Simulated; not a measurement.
# Optical response of a layer of HfO2 (model structure)

Wanted: the polarisability per area and the absorbance of a HfO2 (model structure) sheet. The cell was made here by substitution or stacking, whether or not such a phase is known.

Program: an electronic-structure code. Level of theory: DFT, PBE, plane-wave PAW, default files, scalar-relativistic, independent-particle optical response without local fields. Results are calculated unless marked as measured.

### 1. The starting structure

The cell holds 3 atoms: 1 Hf and 2 O. Its edges and angles: a = 3.133 Å, b = 3.133 Å, c = 27.849 Å, α = 90.0°, β = 90.0°, γ = 60.0°. All Ti replaced by Hf in a single layer of TiO2. Vacuum lies along c. The height across the vacuum is the one that the program set for its solve, not the one typed.

### 2. Relaxation

The structure was built or cut out here, so it is relaxed before any spectrum is computed.

This step: DFT, PBE, plane-wave PAW, default files, scalar-relativistic, relaxation.

input.yaml reads:

```yaml
crystal:
  lattice:
    - [3.13311426, 0.0, 0.0]
    - [1.56655713, 2.71335655, 0.0]
    - [0.0, 0.0, 17.93527014]
  atoms:
    - { symbol: Hf, position: [0.33333333, 0.33333333, 0.5] }
    - { symbol: O, position: [0.0, 0.0, 0.55644585] }
    - { symbol: O, position: [0.66666667, 0.66666667, 0.44355415] }
  periodic: [true, true, false]
kpoints:
  mp_grid: { grid: [10, 10, 1] }
scf:
  occupations: { method: fermi_dirac, width: 0.05 }
hamiltonian:
  xc: pbe
  pseudopotentials: { kind: paw }
output:
  forces: true
  stress: true
relax:
  f_tol: 0.02
  max_steps: 50
  cell: {}
```

Run with:

```sh
$ dft run input.yaml --threads 4 --pin off --max-ram 8192MiB --backend cpu --events-out ev --progress --plain --runs-dir out
```

Numbers of over 12 decimals in the logs are rounded to 6 here.

What it wrote:

```text
Warning: crystal.periodic: the lattice vector that does not repeat stood 0.000° off the slab's normal, 17.935 Å along it as the deck builds it. The run solves the slab on a vector along the normal, 27.849 Å long, with every atom where it was (on the deck's vector they left 15.91 Å outside them, and the widest stretch free of ions among them is 1.01 Å). A fractional position that the run reports is one of the run's ce [...]
crystal.periodic: the lattice vector that does not repeat stood 0.000° off the slab's normal, 17.935 Å along it as the deck builds it. The run solves the slab on a vector along the normal, 27.849 Å long, with every atom where it was (on the deck's vector they left 15.91 Å outside them, and the widest stretch free of ions among them is 1.01 Å). A fractional position that the run reports is one of the run's cell, which [...]
Engine: dft, x86_64-unknown-linux-gnu
Pseudopotentials: kind: paw
Pseudopotential: Hf, paw, valence charge 26, recommended cutoff 420 eV (normal), Hf.paw
Pseudopotential: O, paw, valence charge 6, recommended cutoff 420 eV (normal), O.paw
Functional definition: PBE
  parameter kappa = 0.804
  parameter beta = 0.066725
  exchange = pbe_x(kappa = kappa, mu = beta*pi^2/3)
  correlation = pbe_c(beta = beta)
Crystal: 3 atoms, lattice volume = 236.756 Å³
Basis set: ecut = 420 eV, 4581 PW (Γ), exchange–correlation on 48×48×384 points (8 copies of the dense FFT grid, shifted against one another)
Bands: 23, of which v1, the nominal top of the filled ones, is band 19 counted from 1 (18 counted from 0)
Symmetry: 12 space group operations
Space group: P-3m1 (ITA 164), of the structure as read, at distance tolerance 6.2e-5 Å
k-points: 14 of 100
Non-local potential: Hf, projectors of the file, l = 0: 3, l = 1: 2, l = 2: 2, l = 3: 3
Non-local potential: O, projectors of the file, l = 0: 2, l = 1: 2, l = 2: 1
PAW form: soft (Blöchl's): semilocal exchange-correlation on the pseudo side does not see the compensation charge
PAW one-centre angular grid: Hf, 590 points (default); XC on 64 Gauss nodes
PAW one-centre angular grid: O, 110 points (default); XC on 64 Gauss nodes
Initial density: superposition of atomic densities (neutral atoms: chi_scale 0, normalization atom), corrected by the library's trained network
Initial wavefunctions: pseudopotential atomic-orbital guess
Functional: x = pbe(κ = 0.804, μ = 0.219515), c = pbe(β = 0.066725)
SCF iter   1: F=—  HF=-16860.830858 eV  |F-HF|=—  |Δ(HF+E_count)|=         —  Δρ=1.88e-3  dr2=1.11e-2  ethr=1.77e-3  ⟨swp⟩=11.1  Hψ=2326  notcnv=0
preconditioner: auto → none  [insulator: Δε(μ)=4.771 eV  Ē_g=17.977 eV  σ=0.050 eV  W_gap=1.00  n_scr=16 (ndim 8)  ℏωp=14.5 eV  f_vac=0.826  D(μ)=0.00/eV (n_scr^D=0)  ε∞_Penn≈1.6]
SCF iter   2: F=—  HF=-16860.830617 eV  |F-HF|=—  |Δ(HF+E_count)|=   2.41e-4  Δρ=1.68e-3  dr2=5.87e-3  ethr=2.92e-5  ⟨swp⟩=4.1  Hψ=1104  notcnv=0
SCF iter   3: F=—  HF=-16860.829186 eV  |F-HF|=—  |Δ(HF+E_count)|=   1.43e-3  Δρ=3.11e-4  dr2=1.59e-4  ethr=1.55e-5  ⟨swp⟩=2.7  Hψ=570  notcnv=0
SCF iter   4: F=—  HF=-16860.829349 eV  |F-HF|=—  |Δ(HF+E_count)|=   1.63e-4  Δρ=1.01e-4  dr2=1.09e-5  ethr=4.18e-7  ⟨swp⟩=4.4  Hψ=915  notcnv=0
SCF iter   5: F=—  HF=-16860.829394 eV  |F-HF|=—  |Δ(HF+E_count)|=   4.49e-5  Δρ=2.33e-5  dr2=7.28e-7  ethr=2.86e-8  ⟨swp⟩=3.1  Hψ=711  notcnv=0
SCF iter   6: F=-16860.829397 eV  HF=-16860.829397 eV  |F-HF|=5.54e-9  |Δ(HF+E_count)|=   2.69e-6  Δρ=6.18e-6  dr2=4.31e-8  ethr=2.63e-10  ⟨swp⟩=8.6  Hψ=2058  notcnv=0
SCF 1 converged in 6 iterations: F = -16860.829397 eV  dr2 = 4.31e-8
  greatest PAW one-centre occupation: 0.999 electrons in one spin orbital (limit 2), on the Hf atom at site 0 (counted from 0), in its partial waves of l = 0
relax step   1: F+E_penalty+E_count = -16860.82939694 eV  Δ(F+E_penalty+E_count) = +0.000e0 eV  max|allowed force component| = 2.658e-1 eV/Å  Δτ_max = 0.0000 Å  P = +9.090 N/m  Ω = 236.756 Å³  fix = [c, alpha, beta]  reactions: c +0.000 N/m  (6 SCF iters, dr2 threshold 1.00e-7 eV, accepted)
Crystal: 3 atoms, lattice volume = 259.143 Å³
Basis set: ecut = 420 eV, 5193 PW (Γ), exchange–correlation on 48×48×384 points (8 copies of the dense FFT grid, shifted against one another)
Initial density: handed on by an earlier stage of this run
Initial wavefunctions: those handed on with the density
iter 1 solved again at ethr=2.10e-4 eV; its pass at ethr=3.10e-3 eV (dr2=7.99e-2 eV) is discarded
SCF iter   1: F=—  HF=-16860.971894 eV  |F-HF|=—  |Δ(HF+E_count)|=         —  Δρ=5.15e-3  dr2=7.97e-2  ethr=2.10e-4  ⟨swp⟩=3.0  Hψ=2686  notcnv=0
preconditioner: auto → none  [insulator: Δε(μ)=4.864 eV  Ē_g=17.602 eV  σ=0.050 eV  W_gap=1.00  n_scr=16 (ndim 8)  ℏωp=13.8 eV  f_vac=0.831  D(μ)=0.00/eV (n_scr^D=0)  ε∞_Penn≈1.6]
SCF iter   2: F=—  HF=-16860.957457 eV  |F-HF|=—  |Δ(HF+E_count)|=   1.44e-2  Δρ=3.75e-3  dr2=2.83e-2  ethr=2.10e-4  ⟨swp⟩=3.1  Hψ=687  notcnv=0
SCF iter   3: F=—  HF=-16860.951314 eV  |F-HF|=—  |Δ(HF+E_count)|=   6.14e-3  Δρ=1.16e-3  dr2=3.13e-3  ethr=7.44e-5  ⟨swp⟩=2.9  Hψ=751  notcnv=0
SCF iter   4: F=—  HF=-16860.950985 eV  |F-HF|=—  |Δ(HF+E_count)|=   3.30e-4  Δρ=3.84e-4  dr2=2.42e-4  ethr=8.24e-6  ⟨swp⟩=3.0  Hψ=665  notcnv=0
SCF iter   5: F=—  HF=-16860.951033 eV  |F-HF|=—  |Δ(HF+E_count)|=   4.89e-5  Δρ=1.08e-4  dr2=1.31e-5  ethr=6.36e-7  ⟨swp⟩=3.1  Hψ=704  notcnv=0
SCF iter   6: F=—  HF=-16860.951040 eV  |F-HF|=—  |Δ(HF+E_count)|=   6.78e-6  Δρ=2.50e-5  dr2=5.74e-7  ethr=3.45e-8  ⟨swp⟩=3.1  Hψ=727  notcnv=0
SCF iter   7: F=-16860.951041 eV  HF=-16860.951041 eV  |F-HF|=1.63e-8  |Δ(HF+E_count)|=   3.00e-7  Δρ=6.30e-6  dr2=3.85e-8  ethr=7.89e-10  ⟨swp⟩=7.4  Hψ=1706  notcnv=0
SCF 2 converged in 7 iterations: F = -16860.951041 eV  dr2 = 3.85e-8
  greatest PAW one-centre occupation: 0.999 electrons in one spin orbital (limit 2), on the Hf atom at site 0 (counted from 0), in its partial waves of l = 3
relax step   2: F+E_penalty+E_count = -16860.95104055 eV  Δ(F+E_penalty+E_count) = -1.216e-1 eV  max|allowed force component| = 3.896e-1 eV/Å  Δτ_max = 0.0782 Å  P = -1.028 N/m  Ω = 259.143 Å³  energy of the carried Pulay correction = -1.566e-2 eV  fix = [c, alpha, beta]  reactions: c -0.000 N/m  (7 SCF iters, dr2 threshold 3.00e-7 eV, accepted)
Crystal: 3 atoms, lattice volume = 254.377 Å³
Basis set: ecut = 420 eV, 5073 PW (Γ), exchange–correlation on 48×48×384 points (8 copies of the dense FFT grid, shifted against one another)
iter 1 solved again at ethr=4.18e-5 eV; its pass at ethr=3.10e-3 eV (dr2=1.59e-2 eV) is discarded
SCF iter   1: F=—  HF=-16860.981139 eV  |F-HF|=—  |Δ(HF+E_count)|=         —  Δρ=1.90e-3  dr2=1.59e-2  ethr=4.18e-5  ⟨swp⟩=3.0  Hψ=2437  notcnv=0
preconditioner: auto → none  [insulator: Δε(μ)=4.862 eV  Ē_g=17.650 eV  σ=0.050 eV  W_gap=1.00  n_scr=16 (ndim 8)  ℏωp=14.0 eV  f_vac=0.825  D(μ)=0.00/eV (n_scr^D=0)  ε∞_Penn≈1.6]
SCF iter   2: F=—  HF=-16860.975561 eV  |F-HF|=—  |Δ(HF+E_count)|=   5.58e-3  Δρ=9.03e-4  dr2=1.70e-3  ethr=4.17e-5  ⟨swp⟩=2.8  Hψ=504  notcnv=0
SCF iter   3: F=—  HF=-16860.975331 eV  |F-HF|=—  |Δ(HF+E_count)|=   2.30e-4  Δρ=4.71e-4  dr2=4.98e-4  ethr=4.46e-6  ⟨swp⟩=2.9  Hψ=653  notcnv=0
SCF iter   4: F=—  HF=-16860.975242 eV  |F-HF|=—  |Δ(HF+E_count)|=   8.86e-5  Δρ=1.79e-4  dr2=5.90e-5  ethr=1.31e-6  ⟨swp⟩=3.0  Hψ=547  notcnv=0
SCF iter   5: F=—  HF=-16860.975261 eV  |F-HF|=—  |Δ(HF+E_count)|=   1.86e-5  Δρ=6.26e-5  dr2=7.74e-6  ethr=1.55e-7  ⟨swp⟩=2.7  Hψ=631  notcnv=0
SCF iter   6: F=-16860.975261 eV  HF=-16860.975261 eV  |F-HF|=6.44e-8  |Δ(HF+E_count)|=   5.47e-7  Δρ=8.55e-6  dr2=6.02e-8  ethr=7.89e-10  ⟨swp⟩=6.4  Hψ=2136  notcnv=0
SCF 3 converged in 6 iterations: F = -16860.975261 eV  dr2 = 6.02e-8
relax step   3: F+E_penalty+E_count = -16860.97526142 eV  Δ(F+E_penalty+E_count) = -2.422e-2 eV  max|allowed force component| = 1.175e-2 eV/Å  Δτ_max = 0.0382 Å  P = -0.165 N/m  Ω = 254.377 Å³  energy of the carried Pulay correction = -1.245e-2 eV  fix = [c, alpha, beta]  reactions: c -0.000 N/m  (6 SCF iters, dr2 threshold 3.00e-7 eV, accepted)
[...]
relax step   4: F+E_penalty+E_count = -16860.97552468 eV  Δ(F+E_penalty+E_count) = -2.633e-4 eV  max|allowed force component| = 1.687e-3 eV/Å  Δτ_max = 0.0003 Å  P = -0.010 N/m  Ω = 254.072 Å³  energy of the carried Pulay correction = -1.224e-2 eV  fix = [c, alpha, beta]  reactions: c -0.000 N/m  (4 SCF iters, dr2 threshold 4.72e-8 eV, accepted)
[...]
relax step   5: F+E_penalty+E_count = -16860.99499407 eV  Δ(F+E_penalty+E_count) = -1.947e-2 eV  max|allowed force component| = 1.777e-3 eV/Å  Δτ_max = 0.0000 Å  P = +0.401 N/m  Ω = 254.072 Å³  fix = [c, alpha, beta]  reactions: c +0.000 N/m  stress off target by 4.01e-1 N/m on what of the cell is left free  SCF on the basis re-selected at this cell (its energy is not comparable with the rows above)  (8 SCF iters)
[...]
relax step   6: F+E_penalty+E_count = -16860.99478111 eV  Δ(F+E_penalty+E_count) = +2.130e-4 eV  max|allowed force component| = 1.359e-3 eV/Å  Δτ_max = 0.0026 Å  P = +0.029 N/m  Ω = 254.985 Å³  energy of the carried Pulay correction = -6.501e-4 eV  fix = [c, alpha, beta]  reactions: c +0.000 N/m  (4 SCF iters, dr2 threshold 2.78e-7 eV, accepted)
iter 1 solved again at ethr=4.39e-8 eV; its pass at ethr=3.10e-3 eV (dr2=1.67e-5 eV) is discarded
SCF iter   1: F=—  HF=-16860.995150 eV  |F-HF|=—  |Δ(HF+E_count)|=         —  Δρ=3.06e-5  dr2=3.68e-7  ethr=4.39e-8  ⟨swp⟩=6.9  Hψ=3945  notcnv=0
preconditioner: auto → none  [insulator: Δε(μ)=4.857 eV  Ē_g=17.664 eV  σ=0.050 eV  W_gap=1.00  n_scr=16 (ndim 8)  ℏωp=14.0 eV  f_vac=0.826  D(μ)=0.00/eV (n_scr^D=0)  ε∞_Penn≈1.6]
SCF iter   2: F=—  HF=-16860.995370 eV  |F-HF|=—  |Δ(HF+E_count)|=   2.20e-4  Δρ=1.51e-5  dr2=2.02e-7  ethr=9.69e-10  ⟨swp⟩=3.8  Hψ=834  notcnv=0
SCF iter   3: F=—  HF=-16860.995428 eV  |F-HF|=—  |Δ(HF+E_count)|=   5.74e-5  Δρ=9.74e-6  dr2=4.63e-8  ethr=5.32e-10  ⟨swp⟩=3.4  Hψ=737  notcnv=0
SCF iter   4: F=—  HF=-16860.995468 eV  |F-HF|=—  |Δ(HF+E_count)|=   4.08e-5  Δρ=4.13e-6  dr2=6.61e-9  ethr=1.22e-10  ⟨swp⟩=3.1  Hψ=631  notcnv=0
SCF iter   5: F=—  HF=-16860.995487 eV  |F-HF|=—  |Δ(HF+E_count)|=   1.90e-5  Δρ=1.14e-6  dr2=5.31e-10  ethr=1.74e-11  ⟨swp⟩=3.5  Hψ=737  notcnv=0
SCF iter   6: F=-16860.995491 eV  HF=-16860.995491 eV  |F-HF|=2.41e-7  |Δ(HF+E_count)|=   3.56e-6  Δρ=1.58e-7  dr2=1.04e-11  ethr=1.00e-12  ⟨swp⟩=9.3  Hψ=2964  notcnv=0
SCF 7 converged in 6 iterations: F = -16860.995491 eV  dr2 = 1.04e-11
relax step   7: F+E_penalty+E_count = -16860.99549119 eV  Δ(F+E_penalty+E_count) = -7.101e-4 eV  max|allowed force component| = 1.025e-3 eV/Å  Δτ_max = 0.0000 Å  P = +0.035 N/m  Ω = 254.985 Å³  fix = [c, alpha, beta]  reactions: c +0.000 N/m  stress off target by 3.49e-2 N/m on what of the cell is left free  SCF on the basis re-selected at this cell (its energy is not comparable with the rows above)  (6 SCF iters)
basis re-selected at this cell: Δ(F+E_penalty+E_count) = -7.101e-4 eV, ΔP = +0.006 N/m vs the last step (what re-selecting the basis moved, of the pressure what is left beyond the Pulay correction that the steps carried, after the strain that the cell walked since its last selection, with what the two solves' SCF thresholds leave and, on support functions, any second-order correction that the steps lacked; it is no m [...]
SCF converged after 6 iterations
Free energy (F): -16860.995491 eV
Harris-Foulkes:  -16860.995491 eV  (|F-HF|=2.41e-7)
Internal energy: -16860.995491 eV  (E = F + TS)
E sigma→0 (E₀):  -16860.995491 eV
Fermi energy:    -5.404833 eV
--- Per-component energies (eV) ---
  E_band       = -817.104508
  E_kinetic    = 769.716789
  E_local      = -93470.904704  (includes V_loc(G=0)·N_el)
  E_nonlocal   = -1147.119509
  E_hartree    = 46065.572232
  E_xc         = -446.951286
  E_vxc        = -453.558962  (∫ρ·V_xc dr)
  E_paw        = -7243.175388  (= ΣΔE_a)
  E_vpaw       = 1353.612170  (= ΣTr[D̂ρ^β])
  E_aug_tail   = 0.004923  (compensation charges beyond the density's cutoff)
  E_ewald      = 38611.861452
  E_smearing   = -0.000000  (= −TS)
  E_closure    = 0.000000  (closes the sum)
  Σ components = -16860.995491   (vs F -16860.995491, Δ=0.00e0)
--- Forces (eV/Å), atoms counted from 1 ---
  atom   1  Hf    -0.00000000     0.00000000     0.00000000
  atom   2  O      0.00000000    -0.00000000    -0.00102474
  atom   3  O     -0.00000000     0.00000000     0.00102474
  max |Σ_I F_I| component: 2.31e-18 eV/Å
--- 2D stress c σ (N/m, compression-positive) ---
        0.034851       0.000000       0.000000
       -0.000000       0.034851      -0.000000
        0.000000      -0.000000       0.000000
  P = ½ c Tr σ = 0.0349 N/m
--- Relaxed structure (5 steps of the walk, 5 accepted, 2 SCFs on fresh bases) ---
  F+E_penalty+E_count = -16860.99549119 eV   max|allowed force component| = 1.025e-3 eV/Å   (the final SCF, on the basis selected at the relaxed cell)
  cell:  # Å, volume = 254.9846 Å³
    - [3.251495, 0, 0]
    - [1.625747, 2.815877, 0]
    - [0, 0, 27.849486]
  atoms:
    - { symbol: Hf, position: [0.333333, 0.333333, 0.322004] }
    - { symbol: O, position: [0, 0, 0.356837] }
    - { symbol: O, position: [0.666667, 0.666667, 0.287170] }
```

Elapsed: 7.7 s, on 4 threads of Intel Xeon Platinum 8375C at 2.90GHz (Ice Lake), shared host; peak memory 0.64 GiB.

With the open boundary the program solves in a cell lengthened to 27.8 Å along the normal; volumes below are of that cell.

Step by step:

```csv
step,energy less that of the first step (eV),largest force component (eV/Å),volume (Å³)
1,0.0000,0.2658,236.76
2,-0.1216,0.3896,259.14
3,-0.1459,0.0118,254.38
4,-0.1461,0.0017,254.07
5*,-0.1656,0.0018,254.07
6,-0.1654,0.0014,254.98
7*,-0.1661,0.0010,254.98
```

Relaxation steps marked * repeat the geometry before them on a plane-wave basis chosen anew for their cell, so energy and pressure can jump there.

Forces are held to the 12 operations that the run works with; a distortion that breaks them can't arise in this run.

| cell as run | before | after | change |
| --- | --- | --- | --- |
| a (Å) | 3.133 | 3.251 | +3.8 % |
| b (Å) | 3.133 | 3.251 | +3.8 % |

The atoms that moved most (Å, along periodic axes as changes of fractional coordinates times the final cell, across vacuum about the mean position):

```csv
atom,dx,dy,dz,length
O2,0.000,0.000,-0.042,0.042
O3,0.000,0.000,0.042,0.042
```

The relaxed structure:

```
Hf O
1.0
     3.25149    0.00000    0.00000
     1.62575    2.81588    0.00000
     0.00000    0.00000   27.84949
Hf O
1 2
Direct
  0.33333 0.33333 0.32200
  0.00000 0.00000 0.35684
  0.66667 0.66667 0.28717
```

The relaxation ends with a largest force component of 0.0010 eV/Å.

### 3. Ground state and bands

The self-consistent density comes first; it also tells whether there is a gap, which decides the occupations and the need for a Drude term.

This step: DFT, PBE, plane-wave PAW, default files, scalar-relativistic, ground state.

The cell differs from the one that the last finished run ended in (c 27.849 → 16.940 Å).

input.yaml reads:

```yaml
crystal:
  lattice:
    - [3.2514946141, 0.0, 0.0]
    - [1.6257473071, 2.8158769361, 0.0]
    - [0.0, 0.0, 16.94]
  atoms:
    - { symbol: Hf, position: [0.3333333333, 0.3333333333, 0.5] }
    - { symbol: O, position: [0.0, 0.0, 0.5572660221] }
    - { symbol: O, position: [0.6666666667, 0.6666666667, 0.4427339779] }
kpoints:
  mp_grid: { grid: [9, 9, 1] }
  band_path:
    path:
      - [0.0, 0.0, 0.0]
      - [0.0, -0.5, 0.0]
      - [0.33333333, -0.33333333, 0.0]
      - [0.0, 0.0, 0.0]
    npoints: 20
scf:
  occupations: { method: fermi_dirac, width: 0.05 }
  n_extra_bands: 7
hamiltonian:
  xc: pbe
  pseudopotentials: { kind: paw }
output:
  forces: true
  stress: true
  populations: true
  write_bands: true
```

What it wrote:

```text
[...]
Crystal: 3 atoms, lattice volume = 155.099 Å³
Basis set: ecut = 420 eV, 3093 PW (Γ), exchange–correlation on 48×48×240 points (8 copies of the dense FFT grid, shifted against one another)
Bands: 26, of which v1, the nominal top of the filled ones, is band 19 counted from 1 (18 counted from 0)
Symmetry: 12 space group operations
[...]
k-points: 12 of 81
[...]
SCF iter   1: F=—  HF=-16860.994324 eV  |F-HF|=—  |Δ(HF+E_count)|=         —  Δρ=1.47e-3  dr2=4.12e-3  ethr=1.77e-3  ⟨swp⟩=7.1  Hψ=1528  notcnv=0
[...]
SCF iter   7: F=-16860.995522 eV  HF=-16860.995522 eV  |F-HF|=8.84e-10  |Δ(HF+E_count)|=   4.27e-7  Δρ=1.95e-6  dr2=2.84e-9  ethr=2.63e-10  ⟨swp⟩=12.4  Hψ=1665  notcnv=0
SCF 1 converged in 7 iterations: F = -16860.995522 eV  dr2 = 2.84e-9
[...]
NSCF: frozen V_eff on 61 k-points
SCF converged after 7 iterations
Free energy (F): -16860.995522 eV
[...]
Internal energy: -16860.995522 eV  (E = F + TS)
E sigma→0 (E₀):  -16860.995522 eV
Fermi energy:    -0.584251 eV
[...]
--- Forces (eV/Å), atoms counted from 1 ---
  atom   1  Hf    -0.00000000     0.00000000     0.00000000
  atom   2  O     -0.00000000     0.00000000    -0.00104570
  atom   3  O      0.00000000     0.00000000     0.00104570
  max |Σ_I F_I| component: 2.89e-18 eV/Å
--- Stress (GPa, compression-positive) ---
        0.021489      -0.000000       0.000000
       -0.000000       0.021489       0.000000
        0.000000       0.000000      -0.003100
  P = ⅓ Tr σ = 0.0133 GPa (0.133 kbar)
--- Band table (eV; the first three rows and the last of 12) ---
  k-point 0: bands = [... 15 lower, -6.2250, -3.6079, -3.2328, -3.2328, 2.1090, 2.1090, 2.4543, 4.3015, ... 3 higher]
  k-point 1: bands = [... 15 lower, -6.0865, -3.7509, -3.4142, -3.4058, 2.0851, 2.3911, 2.8118, 4.4040, ... 3 higher]
  k-point 2: bands = [... 15 lower, -5.8143, -4.5402, -3.7508, -3.1350, 2.0008, 3.0322, 3.2700, 4.6301, ... 3 higher]
  k-point 11: bands = [... 15 lower, -5.8640, -4.1022, -4.1022, -3.6779, 2.0282, 3.3670, 3.3670, 6.9481, ... 3 higher]
--- Löwdin populations: 3 sites ---
  site symbol       q [e]
     0     Hf     24.5422
     1      O      6.6718
     2      O      6.6718
  spilling = 0.003004 (of n_electrons = 38.000000)
```

Wall time 1.7 s (4 threads); peak memory 0.53 GiB; 5.9 s of CPU time.

This step gave:

* free energy: -16860.9955 eV
* Fermi energy: -0.5843 eV
* gap by band count: 4.871 eV
* electrons: 38
* symmetry operations: 12
* gap on the k-mesh: 4.871 eV
* gap on the path: 4.833 eV
* least direct gap on the path: 5.046 eV

There is a gap, 4.83 eV on the path, so no carriers' term is needed.

The electronic bands at the labelled points (eV, zero at the Fermi level; v1 is the highest filled band, c1 the lowest empty one):

```
  point     v4     v3     v2     v1    c1    c2    c3    c4
      Γ  -5.64  -3.02  -2.65  -2.65  2.69  2.69  3.04  4.89
halfway  -5.18  -4.04  -3.24  -2.51  2.57  3.79  3.88  5.32
      M  -4.24  -3.73  -3.40  -2.83  2.40  3.58  4.67  7.23
halfway  -4.21  -3.90  -3.53  -2.89  2.63  3.61  4.34  7.41
      K  -5.28  -3.52  -3.52  -3.09  2.61  3.95  3.95  7.53
halfway  -5.18  -3.92  -3.66  -2.43  3.08  3.21  4.18  5.70
      Γ  -5.64  -3.02  -2.65  -2.65  2.69  2.69  3.04  4.89
```

(Part 1 of 2 ends here.)

[Logs are printed without paths, hosts, clocks, repeated set-up lines and the standing remarks that a program may print on its own settings, such as how far it seeks lower states.]

[Hosts, paths, dates, database ids (printed as entryN), source tags and the programs' standing remarks are cut or masked in the printed files.]
